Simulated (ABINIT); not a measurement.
# CaS (Oldhamite): RPA correlation energy against the basis, part 2 of 2

How does the RPA correlation energy of CaS (Oldhamite) approach its basis limit?

ABINIT 10.8.3.22 (patched build); LDA and many-body steps on it, plane waves.

So far. Step 2 (Empty states on the mesh, 4×4×4 mesh, 217 bands): On this mesh the gap is 2.141 eV. Step 3 (RPA energy: 4×4×4 mesh, 39 bands, screening to 54.4 eV): Local fields lower ε∞ by 14 %. On a Γ-centred mesh this coarse the value itself is usually too large, while a short band sum pulls it down.

The database entry behind the starting cell differs from later determinations by our own check (0.1 to 0.3 % short, probably kX units), so it need not match the best structure at ambient conditions.

### 5. RPA energy: 4×4×4 mesh, 132 bands, screening to 136.1 eV

Level of this step: RPA screening on LDA, plane waves, norm-conserving pseudopotentials (ABINIT).

run.abi reads:

```
acell 3*1.0 Angstrom
rprim 
  -0.000000000000 2.843000000000 2.843000000000
  2.843000000000 -0.000000000000 2.843000000000
  2.843000000000 2.843000000000 -0.000000000000
ntypat 2
znucl 20 16
natom 2
typat 1 2
xred 
  0.000000000000 0.000000000000 0.000000000000
  0.500000000000 0.500000000000 0.500000000000
pp_dirpath "pseudos"
pseudos "Ca.upf, S.upf"
ecut 30
ngkpt 4 4 4
nshiftk 1
shiftk 0 0 0
kptopt 1
chksymbreak 0
istwfk *1
occopt 1
irdwfk 1
optdriver 3
nband 132
ecuteps 5
inclvkb 2
awtr 1
symchi 1
gwcalctyp 1
nfreqre 0
nfreqim 8
gwrpacorr 1
indata_prefix "in"
outdata_prefix "out"
tmpdata_prefix "tmp"
```

Started as:

```console
$ abinit run.abi > log
```

Numbers of over 12 decimals in the logs are rounded to 6 here.

The log of the run:

```text
.Version 10.8.3.22 of ABINIT. v10.8.2 released Aug 2026.

 Symmetries : space group Fm -3 m (#225); Bravais cF (face-center cubic)
[... echo of the input left out ...]
== DATASET  1 ==================================================================
-   mpi_nproc: 1, omp_nthreads: -1 (-1 if OMP is not activated)

--- !DatasetInfo
iteration_state: {dtset: 1, }
dimensions: {natom: 2, nkpt: 8, mband: 132, nsppol: 1, nspinor: 1, nspden: 1, mpw: 2468, }
cutoff_energies: {ecut:  30.0, pawecutdg:  -1.0, }
[...]
[... chi0 elements left out ...]
  [... further frequencies ...]

 For q-point:  0.000010 0.000020 0.000030
  dielectric constant =   5.4271
  dielectric constant without local fields =   6.3268

  Average fulfillment of the sum rule on Im[epsilon] for q-point    1 :     78.06  [%]
[... wings left out ...]
  q-point number  2        q = ( 0.250000, 0.000000, 0.000000) [r.l.u.]
--------------------------------------------------------------------------------
[... chi0 elements left out ...]
  [... further frequencies ...]

  Average fulfillment of the sum rule on Im[epsilon] for q-point    2 :     82.26  [%]

 [... 6 further q-points ...]
```

Run time: 99 s. Hardware: 1 MPI rank of Arm Neoverse V1, shared host; peak memory 0.36 GiB.

Numbers from this step:

```yaml
eps_infinity_with_local_fields_on_this_mesh_along_the_program_s_q_direction: 5.427
the_same_without_local_fields: 6.327
plasma_frequency: 21.91 eV
plane_waves_in_the_screening_matrix: 169
rpa_correlation_energy: -19.15 eV
```

### 6. RPA energy: 4×4×4 mesh, 199 bands, screening to 179.6 eV

run.abi: that of step 5 with these lines changed.

```diff
@@ -24,4 +24,4 @@
 optdriver 3
-nband 132
-ecuteps 5
+nband 199
+ecuteps 6.6
 inclvkb 2
```

Started as:

```console
$ abinit run.abi > log
```

The log of the run:

```text
.Version 10.8.3.22 of ABINIT. v10.8.2 released Aug 2026.

 Symmetries : space group Fm -3 m (#225); Bravais cF (face-center cubic)
[... echo of the input left out ...]
== DATASET  1 ==================================================================
-   mpi_nproc: 1, omp_nthreads: -1 (-1 if OMP is not activated)

--- !DatasetInfo
iteration_state: {dtset: 1, }
dimensions: {natom: 2, nkpt: 8, mband: 199, nsppol: 1, nspinor: 1, nspden: 1, mpw: 2468, }
cutoff_energies: {ecut:  30.0, pawecutdg:  -1.0, }
[...]
[... chi0 elements left out ...]
  [... further frequencies ...]

 For q-point:  0.000010 0.000020 0.000030
  dielectric constant =   5.4266
  dielectric constant without local fields =   6.3274

  Average fulfillment of the sum rule on Im[epsilon] for q-point    1 :     83.05  [%]
[... wings left out ...]
  q-point number  2        q = ( 0.250000, 0.000000, 0.000000) [r.l.u.]
--------------------------------------------------------------------------------
[... chi0 elements left out ...]
  [... further frequencies ...]

  Average fulfillment of the sum rule on Im[epsilon] for q-point    2 :     85.30  [%]

 [... 6 further q-points ...]
```

It took 5.3 min on 1 MPI rank; peak memory 0.62 GiB.

Numbers from this step:

```
ε∞ with local fields, on this mesh, along the program's q direction : 5.427
the same without local fields                                       : 6.327
plasma frequency                                                    : 21.91 eV
plane waves in the screening matrix                                 : 259
RPA correlation energy                                              : -21.25 eV
```

### 7. RPA energy: 4×4×4 mesh, 75 bands, screening to 136.1 eV, 2 frequencies

run.abi: that of step 6 with these lines changed.

```diff
@@ -24,4 +24,4 @@
 optdriver 3
-nband 199
-ecuteps 6.6
+nband 75
+ecuteps 5
 inclvkb 2
@@ -31,3 +31,3 @@
 nfreqre 0
-nfreqim 8
+nfreqim 2
 gwrpacorr 1
```

Started as:

```console
$ abinit run.abi > log
```

The log of the run:

```text
.Version 10.8.3.22 of ABINIT. v10.8.2 released Aug 2026.

 Symmetries : space group Fm -3 m (#225); Bravais cF (face-center cubic)
[... echo of the input left out ...]
== DATASET  1 ==================================================================
-   mpi_nproc: 1, omp_nthreads: -1 (-1 if OMP is not activated)

--- !DatasetInfo
iteration_state: {dtset: 1, }
dimensions: {natom: 2, nkpt: 8, mband: 75, nsppol: 1, nspinor: 1, nspden: 1, mpw: 2468, }
cutoff_energies: {ecut:  30.0, pawecutdg:  -1.0, }
[...]
[... chi0 elements left out ...]
  [... further frequencies ...]

 For q-point:  0.000010 0.000020 0.000030
  dielectric constant =   5.4234
  dielectric constant without local fields =   6.3251

  Average fulfillment of the sum rule on Im[epsilon] for q-point    1 :     66.93  [%]
[... wings left out ...]
  q-point number  2        q = ( 0.250000, 0.000000, 0.000000) [r.l.u.]
--------------------------------------------------------------------------------
[... chi0 elements left out ...]
  [... further frequencies ...]

  Average fulfillment of the sum rule on Im[epsilon] for q-point    2 :     76.20  [%]

 [... 6 further q-points ...]
```

Wall time 35 s (1 MPI rank); peak memory 0.24 GiB.

Numbers from this step:

```yaml
eps_infinity_with_local_fields_on_this_mesh_along_the_program_s_q_direction: 5.423
the_same_without_local_fields: 6.325
plasma_frequency: 21.91 eV
plane_waves_in_the_screening_matrix: 169
rpa_correlation_energy: -17.14 eV
```

### 8. The rungs together

Times are wall times on 1 MPI rank of Arm Neoverse V1, shared host, good to a factor of about two.

```
bands  cutoff (eV)  plane waves  frequencies  E_c (eV/atom)     time
   39         54.4           51            8         -5.681     12 s
   75         89.8           89            8         -7.651     33 s
  132        136.1          169            8         -9.575     99 s
  199        179.6          259            8        -10.625  5.3 min
   75        136.1          169            2         -8.570     35 s
```

### 9. Results

| Property | Result |
| --- | --- |
| 4×4×4 mesh, 39 bands, screening to 54.4 eV | -5.681 eV/atom |
| 4×4×4 mesh, 75 bands, screening to 89.8 eV | -7.651 eV/atom |
| 4×4×4 mesh, 132 bands, screening to 136.1 eV | -9.575 eV/atom |
| 4×4×4 mesh, 199 bands, screening to 179.6 eV | -10.625 eV/atom |
| limit by the two highest rungs | -12.66 eV/atom |

In words: Rows off the diagonal of bands and cutoff are checks and stay out of the ladder. The energy is still falling: −1.049 eV/atom over the last rung. A line in cutoff^(−3/2) puts the limit near -12.66 eV/atom, 19 % beyond the top rung; the pair below gives -11.80, so the estimate is rough. The value holds the valence electrons of these pseudopotentials alone, on one mesh; differences between structures converge far faster than the total.

[Paths, hosts, dates, memory and timing lines, banners, echoed tables and standing remarks are left out of the program output.]

[Logs are printed without paths, hosts, clocks, repeated set-up lines and the standing remarks that a program may print on its own settings, such as how far it seeks lower states.]

[Runs of the session that timed out or met a known fault of the program may be left out.]

[Hosts, paths, dates, database ids (printed as entryN), source tags and the programs' standing remarks are cut or masked in the printed files.]

[G0W0 gaps are taken among the corrected bands and points alone; a level outside them can change the order at an edge.]

[Where the unnamed code stands beside ABINIT at settings called matched, ABINIT's density can come from a denser mesh and the files from another edition; pairs whose starting gaps differed by over 0.03 eV were left out, so agreement reads better than it is.]
